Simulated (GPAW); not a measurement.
# Angle-resolved view of the (110) face of fcc Au (8-atom slab), part 4 of 4

Aim: the bands that angle-resolved photoemission would see on the (110) face of fcc Au (8-atom slab), and the vacuum level. Spin–orbit coupling is left out of the bands unless a step names it.

GPAW 26.7.0; DFT, PBEsol, PAW datasets of GPAW, plane waves, scalar-relativistic.

So far, work function, upper face (eV): step 3 (relaxing the atoms) 5.06; step 4 (bands by layer) 5.11.

## (5) Core levels by total-energy differences

System of this step: Au. The cell holds 32 atoms: 32 Au. Its edges and angles: a = 8.140 Å, b = 5.756 Å, c = 26.073 Å, α = 90.0°, β = 90.0°, γ = 90.0°. It derives from Au. How the cell was made: stoichiometric; both faces alike. Regions: L1, 4 atoms (4 Au); L2, 4 atoms (4 Au); L3, 4 atoms (4 Au); mid, 8 atoms (8 Au); rest, 12 atoms (12 Au). Vacuum lies along c.

Core levels are what XPS measures. Each chosen atom gets a core hole in a self-consistent pass of its own, in a cell repeated 2×2×1 to part the hole from its images.

Input file run.py:

```python
import json
import numpy as np
from ase import Atoms
from ase.parallel import paropen
from gpaw import GPAW, PW, FermiDirac, Mixer, MixerDif, setup_paths

setup_paths.insert(0, '.')
atoms = Atoms(['Au', 'Au', 'Au', 'Au', 'Au', 'Au', 'Au', 'Au', 'Au', 'Au', 'Au', 'Au', 'Au', 'Au', 'Au', 'Au', 'Au', 'Au', 'Au', 'Au', 'Au', 'Au', 'Au', 'Au', 'Au', 'Au', 'Au', 'Au', 'Au', 'Au', 'Au', 'Au'],
              cell=[[8.14, 0.0, 0.0], [0.0, 5.75585, 0.0], [0.0, 0.0, 26.072736]],
              scaled_positions=[[0.5, 0.0, 0.692753], [0.5, 0.5, 0.692753], [1.0, 0.0, 0.692753], [1.0, 0.5, 0.692753], [0.25, 0.25, 0.642708], [0.25, 0.75, 0.642708], [0.75, 0.25, 0.642708], [0.75, 0.75, 0.642708], [0.5, 0.0, 0.58318], [0.5, 0.5, 0.58318], [1.0, 0.0, 0.58318], [1.0, 0.5, 0.58318], [0.25, 0.25, 0.527595], [0.25, 0.75, 0.527595], [0.75, 0.25, 0.527595], [0.75, 0.75, 0.527595], [0.5, 0.0, 0.472405], [0.5, 0.5, 0.472405], [1.0, 0.0, 0.472405], [1.0, 0.5, 0.472405], [0.25, 0.25, 0.416821], [0.25, 0.75, 0.416821], [0.75, 0.25, 0.416821], [0.75, 0.75, 0.416821], [0.5, 0.0, 0.357293], [0.5, 0.5, 0.357293], [1.0, 0.0, 0.357293], [1.0, 0.5, 0.357293], [0.25, 0.25, 0.307248], [0.25, 0.75, 0.307248], [0.75, 0.25, 0.307248], [0.75, 0.75, 0.307248]],
              pbc=(True, True, True))
params = dict(mode=PW(420),
              xc='PBEsol',
              kpts={'size': (6, 8, 1), 'gamma': True},
              occupations=FermiDirac(0.05),
              nbands=-8,
              maxiter=200,
              txt='gs.txt',
              mixer=Mixer(0.05, 8, 80))
atoms.calc = calc = GPAW(**params)
atoms.get_potential_energy()
ef = calc.get_fermi_level()
nk, ns = len(calc.get_ibz_k_points()), calc.get_number_of_spins()
out = dict(free=atoms.get_potential_energy(force_consistent=True), ef=ef, nel=calc.get_number_of_electrons(), cell=atoms.cell[:], frac=atoms.get_scaled_positions(wrap=False),
           eig=[[calc.get_eigenvalues(k, s) for k in range(nk)] for s in range(ns)], forces=atoms.get_forces(apply_constraint=False))
out['v'] = calc.get_electrostatic_potential().mean(axis=(0, 1))
out['site_potential'] = calc.get_atomic_electrostatic_potentials()
e0 = out['free'] + calc.get_reference_energy()
out['levels'] = {}
for i in [0, 4, 8, 12]:
    hole = atoms.copy()
    hole.calc = GPAW(**{**params, 'charge': -1, 'txt': f'hole{i}.txt', 'setups': {**params.get('setups', {}), i: 'hole' + params.get('setups', {}).get(atoms[i].symbol, '')}})
    out['levels'][i] = hole.get_potential_energy(force_consistent=True) + hole.calc.get_reference_energy() - e0
    with paropen('out.json', 'w') as f:
        json.dump(out, f, default=lambda a: a.tolist())
```

The run is started by

```sh
$ gpaw-setup -f PBEsol Au > setup.log
$ gpaw-setup -f PBEsol --core-hole=4f,1.0 --name=hole Au > setup.log
$ OMP_NUM_THREADS=1 mpirun -n 8 gpaw python run.py > run.log
```

Numbers of over 12 decimals in the logs are rounded to 6 here.

The log of the run:

```text
__  _  _
 | _ |_)|_||  |
 |__||  | ||/\| - 26.7.0

units:  Angstrom and eV
cores:  8
OpenMP: True

Versions:

Paths:

Git-hashes:

OMP_NUM_THREADS: 1

Environment variables:
  GPAW_CPUPY:          False
  GPAW_DEBUG:          False
  GPAW_MPI_BACKEND:    cgpaw
  GPAW_MPI_OPTIONS:    None
  GPAW_NO_C_EXTENSION: False
  GPAW_NO_GPU_MPI:     False
  GPAW_TRACE:          False
  GPAW_USE_GPUS:       False

Input parameters:
  mode=PW(ecut=420.0),
  kpts=MonkhorstPack(size=(6, 8, 1), gamma=True),
  maxiter=200,
  mixer=Pulay(name='pulay', nmaxold=8, beta=0.05, weight=80, sigma=0.015, g_ss=None),
  nbands=-8,
  occupations=Occupations(name='fermi-dirac', width=0.05, fixmagmom=False),
  xc=XC(name='PBEsol')

Diagonalizing LCAO Hamiltonian
Converting LCAO to pw mode
     .-------------------.
    /|                   |
   / |                   |
  /  |                   |
 *   |                   |
 |   |                   |
 |   |                   |
 |   |                   |
[...]
| Au|   Au  Au    Au    |
[...]
Au  | Au  Au    Au      |
 | Au|       Au          |
 |   |   Au        Au    |
 Au  |     Au            |
 |   | Au        Au      |
 | Au|       Au          |
 |   |   Au        Au    |
 Au  |     Au            |
 |   | Au        Au      |
 | Au|   Au  Au    Au    |
[...]
Au  | Au  Au    Au      |
[...]
|   |                   |
 |   |                   |
 |   .-------------------.
 |  /                   /
 | /                   /
 |/                   /
 *-------------------*

Atoms  # Å, Bohr magnetons
|    | symbol |        x |        y |         z |    initial magnetic moments |
|----|--------|----------|----------|-----------|-----------------------------|
|  0 |     Au | 4.070000 | 0.000000 | 18.061966 | ( 0.0000,  0.0000,  0.0000) |
|  1 |     Au | 4.070000 | 2.877925 | 18.061966 | ( 0.0000,  0.0000,  0.0000) |
|  2 |     Au | 8.140000 | 0.000000 | 18.061966 | ( 0.0000,  0.0000,  0.0000) |
[...]
| 30 |     Au | 6.105000 | 1.438962 |  8.010796 | ( 0.0000,  0.0000,  0.0000) |
| 31 |     Au | 6.105000 | 4.316887 |  8.010796 | ( 0.0000,  0.0000,  0.0000) |

Unit cell  # Å
| periodic |        x |        y |         z |   lengths |    angles |
|----------|----------|----------|-----------|-----------|-----------|
|      yes | 8.140000 | 0.000000 |  0.000000 |  8.140000 | 90.000000 |
|      yes | 0.000000 | 5.755850 |  0.000000 |  5.755850 | 90.000000 |
|      yes | 0.000000 | 0.000000 | 26.072736 | 26.072736 | 90.000000 |

Number of symmetries: 4
Symmetry operations  # r_c * U_cc + t_c -> r_c
|   | kind |            matrix            |
|---|------|------------------------------|
[...]
|    p |        |      26.504 |    1.323 |
    |    d |        |      20.296 |    1.323 |

    Using partial waves for Au as LCAO basis

Reference energy: -16526580.983118  # eV

eigensolver:
  PPCG
  Converge bands: occupied
  niter=2

density mixing:
  Pulay-Mixer
  Linear mixing parameters: 0.05
  Old densities: 8
  Fourier metric: weight=80, sigma=0.015

occupation numbers:
  Fermi-Dirac:
    width: 0.0500  # eV

poisson solver:
  ecut: 3360.0  # eV

xc functional:
  name: PBEsol with 2 nearest neighbor stencil

Initialization done in: 16.800 s

convergence criteria:
- Maximum [total energy] change in last 3 cyles: 0.0005 eV / valence electron
- Maximum integral of absolute [dens]ity change: 0.0001 electrons / valence electron
- Maximum integral of absolute [eigenst]ate change: 4e-08 eV^2 / valence electron
maximum number of iterations: 200

SCF iterations
|iter     |     time |      energy | eigst |  dens |
|---------|----------|-------------|-------|-------|
|iter:   1|       0s | -124.858699 | -0.07 |       |
|iter:   2|      38s | -122.468104 | -1.59 | -1.08 |
|iter:   3|      75s | -118.027227 | -1.64 | -1.12 |
|iter:   4|     112s | -114.795235 | -1.40 | -1.29 |
|iter:   5|     148s | -114.815680 | -2.04 | -1.80 |
|iter:   6|     185s | -114.648387c| -2.71 | -1.94 |
|iter:   7|     222s | -114.592224 | -2.48 | -2.05 |
|iter:   8|     258s | -114.562450c| -3.42 | -2.21 |
|iter:   9|     295s | -114.546924c| -3.24 | -2.38 |
[...]
|iter:  15|     517s | -114.542824c| -4.91 | -3.96 |
|iter:  16|     553s | -114.542866c| -5.01 | -4.00 |
|iter:  17|     592s | -114.542892c| -5.09 | -4.04c|
|iter:  18|     630s | -114.542895c| -5.18 | -4.09c|
|iter:  19|     666s | -114.542928c| -5.24 | -4.31c|
[...]
|iter:  37|    1239s | -114.543013c| -7.14 | -5.85c|
|iter:  38|    1271s | -114.543013c| -7.33 | -5.86c|
|iter:  39|    1303s | -114.543013c| -7.48c| -5.85c|

Converged in 39 steps
SCF loop duration: 1343.913 s (34.459 s/step)
Energy contributions relative to reference atoms: (reference = -16526580.983118)

Energy contributions:
  Kinetic:        -315.189862
  Coulomb:         261.457105
  Zero:              3.693540
  External:          0.000000
  Xc:              -64.457497
  Entropy:          -0.092599
  Spinorbit:         0.000000
  ----------------------------
  Free energy:    -114.589313
  Extrapolated:   -114.543013

dipole moment: (-222.830953, -157.565300, -0.002304)  # |e|*Ang

Fermi level: 1.487
Eigenvalues  # (at kpt = [0.000, 0.000, 0.000])
| band index |      eig [eV] | occ [0-2] |
|------------|---------------|-----------|
|          0 |        -8.013 |     2.000 |
|        ... |               |           |
|        169 |        -0.032 |     2.000 |
|        170 |         0.884 |     2.000 |
[...]
|        182 |         2.841 |     0.000 |
|        183 |         2.841 |     0.000 |

No gap
No difference between direct/indirect transitions

Forces  # eV/Ang
|        x |        y |        z |
|----------|----------|----------|
|  0.00000 |  0.00000 |  0.03410 |  # Au   0
|  0.00000 |  0.00000 |  0.03410 |  # Au   1
|  0.00000 |  0.00000 |  0.03410 |  # Au   2
[...]
|  0.00000 | -0.00000 | -0.03408 |  # Au  30
|  0.00000 |  0.00000 | -0.03408 |  # Au  31

Force computation time: 11.290  # s
```

Wall time 46 min (8 MPI ranks of Arm Neoverse V1, shared host).

The run was cut off at its time limit.

## (6) Summary of results

| Quantity | Value |
| --- | --- |
| work function | 5.11 eV |

The Fermi level of the (110) face of fcc Au (8-atom slab) lies 5.11 eV below the vacuum. Only the strongest levels a point were stored, too few to count surface states. Small or evenly spaced maxima in the DOS and spectra can be ripples of the k-mesh or the slab's few quantum-well levels. Spin–orbit coupling is left out, which matters for the heavy atoms here. The slab's own atoms span 10.1 Å, so bulk bands appear as a few quantum-well levels, and states of the two faces can mix.

[Logs are printed without paths, hosts, clocks, repeated set-up lines and the standing remarks that a program may print on its own settings, such as how far it seeks lower states.]

[Hosts, paths, dates, database ids (printed as entryN), source tags and the programs' standing remarks are cut or masked in the printed files.]

[Maps of the electrostatic potential energy from the unnamed code leave out the sawtooth potential of an applied field or a dipole correction, so their vacuum need not be flat; work functions include it.]
